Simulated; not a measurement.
# GaS (model structure) sheet: optical absorption

Wanted: the polarisability per area and the absorbance of a GaS (model structure) sheet. The structure is a model built here, which may or may not match a known phase.

Calculated with an electronic-structure code; DFT, PBE, plane-wave PAW, default files, scalar-relativistic, independent-particle optical response without local fields.

### 1. Starting point

The cell holds 4 atoms: 2 Ga and 2 S. Its edges and angles: a = 6.120 Å, b = 3.533 Å, c = 32.819 Å, α = 90.0°, β = 90.0°, γ = 30.0°. All Se replaced by S in a single layer of GaSe. Vacuum lies along c. The height across the vacuum is the one that the program set for its solve, not the one typed.

### 2. Relaxation

Spectra hang on bond lengths, so the cell is first brought to its minimum.

This step: DFT, PBE, plane-wave PAW, default files, scalar-relativistic, relaxation.

input.yaml reads:

```yaml
crystal:
  lattice:
    - [6.11977209, 0.0, 0.0]
    - [3.05988605, 1.76662603, 0.0]
    - [0.0, 0.0, 20.7757]
  atoms:
    - { symbol: Ga, position: [0.66666667, 0.0, 0.44718543] }
    - { symbol: Ga, position: [0.66666667, 0.0, 0.55281457] }
    - { symbol: S, position: [0.0, 0.0, 0.39147689] }
    - { symbol: S, position: [0.0, 0.0, 0.60852311] }
  periodic: [true, true, false]
kpoints:
  mp_grid: { grid: [15, 15, 1] }
scf:
  occupations: { method: fermi_dirac, width: 0.05 }
hamiltonian:
  xc: pbe
  pseudopotentials: { kind: paw }
output:
  forces: true
  stress: true
relax:
  f_tol: 0.02
  max_steps: 50
  cell: {}
```

Run with:

```
$ dft run input.yaml --threads 4 --pin off --max-ram 8192MiB --backend cpu --events-out ev --progress --plain --runs-dir out
```

Numbers of over 12 decimals in the logs are rounded to 6 here.

The log of the run:

```text
Warning: crystal.periodic: the lattice vector that does not repeat stood 0.000° off the slab's normal, 20.776 Å along it as the deck builds it. The run solves the slab on a vector along the normal, 32.819 Å long, with every atom where it was (on the deck's vector they left 16.27 Å outside them, and the widest stretch free of ions among them is 2.19 Å). A fractional position that the run reports is one of the run's ce [...]
crystal.periodic: the lattice vector that does not repeat stood 0.000° off the slab's normal, 20.776 Å along it as the deck builds it. The run solves the slab on a vector along the normal, 32.819 Å long, with every atom where it was (on the deck's vector they left 16.27 Å outside them, and the widest stretch free of ions among them is 2.19 Å). A fractional position that the run reports is one of the run's cell, which [...]
Engine: dft, aarch64-unknown-linux-gnu
Pseudopotentials: kind: paw
Pseudopotential: Ga, paw, valence charge 13, recommended cutoff 420 eV (normal), Ga.paw
Pseudopotential: S, paw, valence charge 6, recommended cutoff 420 eV (normal), S.paw
Functional definition: PBE
  parameter kappa = 0.804
  parameter beta = 0.066725
  exchange = pbe_x(kappa = kappa, mu = beta*pi^2/3)
  correlation = pbe_c(beta = beta)
Crystal: 4 atoms, lattice volume = 354.813 Å³
Basis set: ecut = 420 eV, 6859 PW (Γ), exchange–correlation on 90×48×450 points (8 copies of the dense FFT grid, shifted against one another)
Bands: 23, of which v1, the nominal top of the filled ones, is band 19 counted from 1 (18 counted from 0)
Symmetry: 12 space group operations
Space group: P-6m2 (ITA 187), of the structure as read, at distance tolerance 7.1e-5 Å
k-points: 27 of 225 (time reversal used)
Non-local potential: Ga, projectors of the file, l = 0: 2, l = 1: 2, l = 2: 3, l = 3: 1
Non-local potential: S, projectors of the file, l = 0: 2, l = 1: 2, l = 2: 2
PAW form: soft (Blöchl's): semilocal exchange-correlation on the pseudo side does not see the compensation charge
PAW one-centre angular grid: Ga, 590 points (default); XC on 64 Gauss nodes
PAW one-centre angular grid: S, 110 points (default); XC on 64 Gauss nodes
Initial density: superposition of atomic densities (neutral atoms: chi_scale 0, normalization atom), corrected by the library's trained network
Initial wavefunctions: pseudopotential atomic-orbital guess
Functional: x = pbe(κ = 0.804, μ = 0.219515), c = pbe(β = 0.066725)
SCF iter   1: F=—  HF=-9372.403775 eV  |F-HF|=—  |Δ(HF+E_count)|=         —  Δρ=1.03e-3  dr2=4.77e-3  ethr=1.77e-3  ⟨swp⟩=10.9  Hψ=4381  notcnv=0
preconditioner: auto → Resta (q_TF=auto, 1.880 Å⁻¹)  ε∞=1.7  [insulator: Δε(μ)=2.544 eV  Ē_g=14.265 eV  σ=0.050 eV  W_gap=1.00  n_scr=18 (ndim 8)  ℏωp=12.2 eV  f_vac=0.751  D(μ)=0.00/eV (n_scr^D=0)  ε∞_Penn≈1.7  vacuum switching on, ρ_ref=1.5e-2 e/Å³]
SCF iter   2: F=—  HF=-9372.403706 eV  |F-HF|=—  |Δ(HF+E_count)|=   6.90e-5  Δρ=4.63e-4  dr2=1.03e-3  ethr=1.26e-5  ⟨swp⟩=3.1  Hψ=1839  notcnv=0
SCF iter   3: F=—  HF=-9372.403962 eV  |F-HF|=—  |Δ(HF+E_count)|=   2.56e-4  Δρ=2.21e-4  dr2=4.01e-4  ethr=2.72e-6  ⟨swp⟩=3.1  Hψ=1021  notcnv=0
SCF iter   4: F=—  HF=-9372.404072 eV  |F-HF|=—  |Δ(HF+E_count)|=   1.10e-4  Δρ=5.19e-5  dr2=1.60e-5  ethr=1.05e-6  ⟨swp⟩=2.7  Hψ=925  notcnv=0
SCF iter   5: F=—  HF=-9372.404106 eV  |F-HF|=—  |Δ(HF+E_count)|=   3.43e-5  Δρ=1.97e-5  dr2=8.13e-7  ethr=4.21e-8  ⟨swp⟩=2.9  Hψ=1314  notcnv=0
SCF iter   6: F=-9372.404108 eV  HF=-9372.404108 eV  |F-HF|=1.09e-7  |Δ(HF+E_count)|=   1.54e-6  Δρ=6.81e-6  dr2=8.95e-8  ethr=2.63e-10  ⟨swp⟩=7.0  Hψ=3614  notcnv=0
SCF 1 converged in 6 iterations: F = -9372.404108 eV  dr2 = 8.95e-8
  greatest PAW one-centre occupation: 0.995 electrons in one spin orbital (limit 2), on the Ga atom at site 0 (counted from 0), in its partial waves of l = 2
relax step   1: F+E_penalty+E_count = -9372.40410774 eV  Δ(F+E_penalty+E_count) = +0.000e0 eV  max|allowed force component| = 3.049e0 eV/Å  Δτ_max = 0.0000 Å  P = +2.373 N/m  Ω = 354.813 Å³  fix = [c, alpha, beta]  reactions: c +0.000 N/m  (6 SCF iters, dr2 threshold 1.00e-7 eV, accepted)
Crystal: 4 atoms, lattice volume = 370.659 Å³
Basis set: ecut = 420 eV, 7141 PW (Γ), exchange–correlation on 90×48×450 points (8 copies of the dense FFT grid, shifted against one another)
Initial density: handed on by an earlier stage of this run
Initial wavefunctions: those handed on with the density
iter 1 solved again at ethr=5.28e-5 eV; its pass at ethr=3.10e-3 eV (dr2=2.00e-2 eV) is discarded
SCF iter   1: F=—  HF=-9372.746075 eV  |F-HF|=—  |Δ(HF+E_count)|=         —  Δρ=3.69e-3  dr2=2.08e-2  ethr=5.28e-5  ⟨swp⟩=2.3  Hψ=5224  notcnv=0
preconditioner: auto → Resta (q_TF=auto, 1.866 Å⁻¹)  ε∞=1.7  [insulator: Δε(μ)=2.504 eV  Ē_g=14.186 eV  σ=0.050 eV  W_gap=1.00  n_scr=18 (ndim 8)  ℏωp=11.9 eV  f_vac=0.750  D(μ)=0.00/eV (n_scr^D=0)  ε∞_Penn≈1.7  vacuum switching on, ρ_ref=1.5e-2 e/Å³]
SCF iter   2: F=—  HF=-9372.743921 eV  |F-HF|=—  |Δ(HF+E_count)|=   2.15e-3  Δρ=1.73e-3  dr2=4.38e-3  ethr=5.28e-5  ⟨swp⟩=2.7  Hψ=1077  notcnv=0
SCF iter   3: F=—  HF=-9372.744462 eV  |F-HF|=—  |Δ(HF+E_count)|=   5.41e-4  Δρ=5.06e-4  dr2=2.39e-3  ethr=1.15e-5  ⟨swp⟩=3.7  Hψ=1317  notcnv=0
SCF iter   4: F=—  HF=-9372.744105 eV  |F-HF|=—  |Δ(HF+E_count)|=   3.57e-4  Δρ=1.12e-4  dr2=7.09e-5  ethr=6.29e-6  ⟨swp⟩=2.2  Hψ=785  notcnv=0
SCF iter   5: F=—  HF=-9372.744156 eV  |F-HF|=—  |Δ(HF+E_count)|=   5.15e-5  Δρ=5.96e-5  dr2=7.99e-6  ethr=1.87e-7  ⟨swp⟩=3.3  Hψ=1374  notcnv=0
SCF iter   6: F=—  HF=-9372.744161 eV  |F-HF|=—  |Δ(HF+E_count)|=   5.41e-6  Δρ=1.27e-5  dr2=5.19e-7  ethr=2.10e-8  ⟨swp⟩=2.2  Hψ=1187  notcnv=0
SCF iter   7: F=-9372.744162 eV  HF=-9372.744162 eV  |F-HF|=3.61e-8  |Δ(HF+E_count)|=   1.10e-7  Δρ=3.09e-6  dr2=2.97e-8  ethr=1.05e-9  ⟨swp⟩=6.0  Hψ=3262  notcnv=0
SCF 2 converged in 7 iterations: F = -9372.744162 eV  dr2 = 2.97e-8
relax step   2: F+E_penalty+E_count = -9372.74416162 eV  Δ(F+E_penalty+E_count) = -3.401e-1 eV  max|allowed force component| = 8.108e-1 eV/Å  Δτ_max = 0.0809 Å  P = +0.633 N/m  Ω = 370.659 Å³  energy of the carried Pulay correction = -7.495e-4 eV  fix = [c, alpha, beta]  reactions: c +0.000 N/m  (7 SCF iters, dr2 threshold 4.00e-7 eV, accepted)
Crystal: 4 atoms, lattice volume = 373.327 Å³
Basis set: ecut = 420 eV, 7177 PW (Γ), exchange–correlation on 90×48×450 points (8 copies of the dense FFT grid, shifted against one another)
iter 1 solved again at ethr=2.02e-5 eV; its pass at ethr=3.10e-3 eV (dr2=7.67e-3 eV) is discarded
SCF iter   1: F=—  HF=-9372.788521 eV  |F-HF|=—  |Δ(HF+E_count)|=         —  Δρ=1.88e-3  dr2=7.38e-3  ethr=2.02e-5  ⟨swp⟩=2.2  Hψ=4960  notcnv=0
preconditioner: auto → Resta (q_TF=auto, 1.864 Å⁻¹)  ε∞=1.7  [insulator: Δε(μ)=2.450 eV  Ē_g=14.072 eV  σ=0.050 eV  W_gap=1.00  n_scr=18 (ndim 8)  ℏωp=11.8 eV  f_vac=0.747  D(μ)=0.00/eV (n_scr^D=0)  ε∞_Penn≈1.7  vacuum switching on, ρ_ref=1.4e-2 e/Å³]
SCF iter   2: F=—  HF=-9372.788127 eV  |F-HF|=—  |Δ(HF+E_count)|=   3.94e-4  Δρ=8.77e-4  dr2=1.78e-3  ethr=1.94e-5  ⟨swp⟩=2.3  Hψ=989  notcnv=0
SCF iter   3: F=—  HF=-9372.788166 eV  |F-HF|=—  |Δ(HF+E_count)|=   3.85e-5  Δρ=4.59e-4  dr2=5.72e-4  ethr=4.68e-6  ⟨swp⟩=3.4  Hψ=1129  notcnv=0
SCF iter   4: F=—  HF=-9372.788189 eV  |F-HF|=—  |Δ(HF+E_count)|=   2.35e-5  Δρ=6.71e-5  dr2=1.57e-5  ethr=1.51e-6  ⟨swp⟩=3.0  Hψ=1184  notcnv=0
SCF iter   5: F=—  HF=-9372.788267 eV  |F-HF|=—  |Δ(HF+E_count)|=   7.80e-5  Δρ=3.21e-5  dr2=2.38e-6  ethr=4.13e-8  ⟨swp⟩=3.0  Hψ=1495  notcnv=0
SCF iter   6: F=-9372.788268 eV  HF=-9372.788268 eV  |F-HF|=1.42e-7  |Δ(HF+E_count)|=   3.52e-7  Δρ=7.89e-6  dr2=1.74e-7  ethr=1.05e-9  ⟨swp⟩=6.3  Hψ=3265  notcnv=0
SCF 3 converged in 6 iterations: F = -9372.788268 eV  dr2 = 1.74e-7
  greatest PAW one-centre occupation: 0.995 electrons in one spin orbital (limit 2), on the Ga atom at site 1 (counted from 0), in its partial waves of l = 2
relax step   3: F+E_penalty+E_count = -9372.78826794 eV  Δ(F+E_penalty+E_count) = -4.411e-2 eV  max|allowed force component| = 3.136e-1 eV/Å  Δτ_max = 0.0425 Å  P = +0.016 N/m  Ω = 373.327 Å³  energy of the carried Pulay correction = -8.726e-4 eV  fix = [c, alpha, beta]  reactions: c +0.000 N/m  (6 SCF iters, dr2 threshold 4.00e-7 eV, accepted)
[...]
relax step   4: F+E_penalty+E_count = -9372.79329377 eV  Δ(F+E_penalty+E_count) = -5.026e-3 eV  max|allowed force component| = 1.260e-1 eV/Å  Δτ_max = 0.0271 Å  P = +0.116 N/m  Ω = 374.352 Å³  energy of the carried Pulay correction = -9.196e-4 eV  fix = [c, alpha, beta]  reactions: c +0.000 N/m  (6 SCF iters, dr2 threshold 4.00e-7 eV, accepted)
[...]
relax step   5: F+E_penalty+E_count = -9372.79410164 eV  Δ(F+E_penalty+E_count) = -8.079e-4 eV  max|allowed force component| = 1.139e-3 eV/Å  Δτ_max = 0.0065 Å  P = -0.001 N/m  Ω = 374.286 Å³  energy of the carried Pulay correction = -9.166e-4 eV  fix = [c, alpha, beta]  reactions: c -0.000 N/m  (4 SCF iters, dr2 threshold 4.00e-7 eV, accepted)
Basis set: ecut = 420 eV, 7189 PW (Γ), exchange–correlation on 90×50×450 points (8 copies of the dense FFT grid, shifted against one another)
Initial wavefunctions: pseudopotential atomic-orbital guess (no wavefunctions were taken with the density)
iter 1 solved again at ethr=1.19e-7 eV; its pass at ethr=3.10e-3 eV (dr2=4.53e-5 eV) is discarded
SCF iter   1: F=—  HF=-9372.784320 eV  |F-HF|=—  |Δ(HF+E_count)|=         —  Δρ=2.82e-4  dr2=8.06e-6  ethr=1.19e-7  ⟨swp⟩=5.4  Hψ=7067  notcnv=0
preconditioner: auto → Resta (q_TF=auto, 1.863 Å⁻¹)  ε∞=1.7  [insulator: Δε(μ)=2.368 eV  Ē_g=14.043 eV  σ=0.050 eV  W_gap=1.00  n_scr=18 (ndim 8)  ℏωp=11.8 eV  f_vac=0.746  D(μ)=0.00/eV (n_scr^D=0)  ε∞_Penn≈1.7  vacuum switching on, ρ_ref=1.4e-2 e/Å³]
SCF iter   2: F=—  HF=-9372.791465 eV  |F-HF|=—  |Δ(HF+E_count)|=   7.15e-3  Δρ=1.42e-4  dr2=3.07e-6  ethr=2.12e-8  ⟨swp⟩=3.5  Hψ=1386  notcnv=0
SCF iter   3: F=—  HF=-9372.794600 eV  |F-HF|=—  |Δ(HF+E_count)|=   3.13e-3  Δρ=3.88e-5  dr2=1.96e-6  ethr=8.07e-9  ⟨swp⟩=3.8  Hψ=1465  notcnv=0
SCF iter   4: F=—  HF=-9372.795005 eV  |F-HF|=—  |Δ(HF+E_count)|=   4.05e-4  Δρ=6.22e-6  dr2=1.85e-8  ethr=5.15e-9  ⟨swp⟩=3.4  Hψ=1265  notcnv=0
SCF iter   5: F=—  HF=-9372.795031 eV  |F-HF|=—  |Δ(HF+E_count)|=   2.63e-5  Δρ=7.13e-7  dr2=1.52e-9  ethr=4.88e-11  ⟨swp⟩=3.7  Hψ=1491  notcnv=0
SCF iter   6: F=—  HF=-9372.795031 eV  |F-HF|=—  |Δ(HF+E_count)|=   5.21e-7  Δρ=1.77e-7  dr2=1.15e-10  ethr=4.01e-12  ⟨swp⟩=2.7  Hψ=1186  notcnv=0
SCF iter   7: F=—  HF=-9372.795031 eV  |F-HF|=—  |Δ(HF+E_count)|=   1.13e-8  Δρ=6.35e-8  dr2=3.07e-11  ethr=1.00e-12  ⟨swp⟩=9.4  Hψ=4517  notcnv=0
SCF iter   8: F=-9372.795031 eV  HF=-9372.795031 eV  |F-HF|=2.91e-10  |Δ(HF+E_count)|=   1.92e-8  Δρ=2.09e-8  dr2=1.90e-12  ethr=1.00e-12  ⟨swp⟩=7.9  Hψ=3552  notcnv=0
SCF 6 converged in 8 iterations: F = -9372.795031 eV  dr2 = 1.90e-12
relax step   6: F+E_penalty+E_count = -9372.79503136 eV  Δ(F+E_penalty+E_count) = -9.297e-4 eV  max|allowed force component| = 8.693e-4 eV/Å  Δτ_max = 0.0000 Å  P = +0.001 N/m  Ω = 374.286 Å³  fix = [c, alpha, beta]  reactions: c +0.000 N/m  stress off target by 5.43e-4 N/m on what of the cell is left free  SCF on the basis re-selected at this cell (its energy is not comparable with the rows above)  (8 SCF iters)
basis re-selected at this cell: Δ(F+E_penalty+E_count) = -9.297e-4 eV, ΔP = +0.001 N/m vs the last step (what re-selecting the basis moved, of the pressure what is left beyond the Pulay correction that the steps carried, after the strain that the cell walked since its last selection, with what the two solves' SCF thresholds leave and, on support functions, any second-order correction that the steps lacked; it is no measure of the basis error at this ecutwfc). The dense FFT grid was sized anew with the basis: this SCF ran on 45×25×225 points, the steps before it on 45×24×225, so part of this shift can come from that change (see relax.cell in the input reference). [rest of the remark cut]
SCF converged after 8 iterations
Free energy (F): -9372.795031 eV
Harris-Foulkes:  -9372.795031 eV  (|F-HF|=2.91e-10)
Internal energy: -9372.795031 eV  (E = F + TS)
E sigma→0 (E₀):  -9372.795031 eV
Fermi energy:    -4.977546 eV
--- Per-component energies (eV) ---
  E_band       = -608.718897
  E_kinetic    = 442.651933
  E_local      = -75668.954478  (includes V_loc(G=0)·N_el)
  E_nonlocal   = 907.638610
  E_hartree    = 37416.649581
  E_xc         = -330.952129
  E_vxc        = -288.879790  (∫ρ·V_xc dr)
  E_paw        = -5179.513769  (= ΣΔE_a)
  E_vpaw       = -834.473908  (= ΣTr[D̂ρ^β])
  E_aug_tail   = -0.000205  (compensation charges beyond the density's cutoff)
  E_ewald      = 33039.685427
  E_smearing   = -0.000000  (= −TS)
  E_closure    = -0.000000  (closes the sum)
  Σ components = -9372.795031   (vs F -9372.795031, Δ=0.00e0)
--- Forces (eV/Å), atoms counted from 1 ---
  atom   1  Ga     0.00000000     0.00000000    -0.00086933
  atom   2  Ga     0.00000000     0.00000000     0.00086933
  atom   3  S     -0.00000000     0.00000000     0.00024914
  atom   4  S     -0.00000000     0.00000000    -0.00024914
  max |Σ_I F_I| component: 3.70e-17 eV/Å
--- 2D stress c σ (N/m, compression-positive) ---
        0.000543      -0.000000       0.000000
       -0.000000       0.000543       0.000000
        0.000000       0.000000       0.000000
  P = ½ c Tr σ = 0.0005 N/m
--- Relaxed structure (5 steps of the walk, 5 accepted, 1 SCFs on fresh bases) ---
  F+E_penalty+E_count = -9372.79503136 eV   max|allowed force component| = 8.693e-4 eV/Å   (the final SCF, on the basis selected at the relaxed cell)
  cell:  # Å, volume = 374.2858 Å³
    - [6.285461, -8.89472430626819e-9, 0.0]
    - [3.142731, 1.814456, 0.0]
    - [0.0, 0.0, 32.818574305708]
  atoms:
    - { symbol: Ga, position: [0.666667, 0.0, 0.278874] }
    - { symbol: Ga, position: [0.666667, 0.0, 0.354173] }
    - { symbol: S, position: [0, 0, 0.245862] }
    - { symbol: S, position: [0, 0, 0.387185] }
```

The job ended after 25 s (4 threads of Arm Neoverse V2, shared host; peak memory 0.76 GiB).

With the open boundary the program solves in a cell lengthened to 32.8 Å along the normal; volumes below are of that cell.

Step by step:

```
step  energy less that of the first step (eV)  largest force component (eV/Å)  volume (Å³)
   1                                   0.0000                          3.0486       354.81
   2                                  -0.3401                          0.8108       370.66
   3                                  -0.3842                          0.3136       373.33
   4                                  -0.3892                          0.1260       374.35
   5                                  -0.3900                          0.0011       374.29
  6*                                  -0.3909                          0.0009       374.29
```

Relaxation steps marked * repeat the geometry before them on a plane-wave basis chosen anew for their cell, so energy and pressure can jump there.

Forces are held to the 12 operations that the run works with; a distortion that breaks them can't arise in this run.

```
cell as run  before  after  change
      a (Å)   6.120  6.285  +2.7 %
      b (Å)   3.533  3.629  +2.7 %
```

The atoms that moved most (Å, along periodic axes as changes of fractional coordinates times the final cell, across vacuum about the mean position):

```
atom     dx     dy      dz  length
 Ga1  0.000  0.000  -0.138   0.138
 Ga2  0.000  0.000   0.138   0.138
  S4  0.000  0.000   0.064   0.064
  S3  0.000  0.000  -0.064   0.064
```

Final coordinates:

```xyz
4
Lattice="6.2855 0.0000 0.0000 3.1427 1.8145 0.0000 0.0000 0.0000 32.8186" Properties=species:S:1:pos:R:3
Ga    4.1903    0.0000    9.1522
Ga    4.1903    0.0000   11.6235
S     0.0000    0.0000    8.0688
S     0.0000    0.0000   12.7069
```

The relaxation ends with a largest force component of 8.7e-4 eV/Å.

(Part 1 of 2 ends here.)

[Logs are printed without paths, hosts, clocks, repeated set-up lines and the standing remarks that a program may print on its own settings, such as how far it seeks lower states.]

[Hosts, paths, dates, database ids (printed as entryN), source tags and the programs' standing remarks are cut or masked in the printed files.]
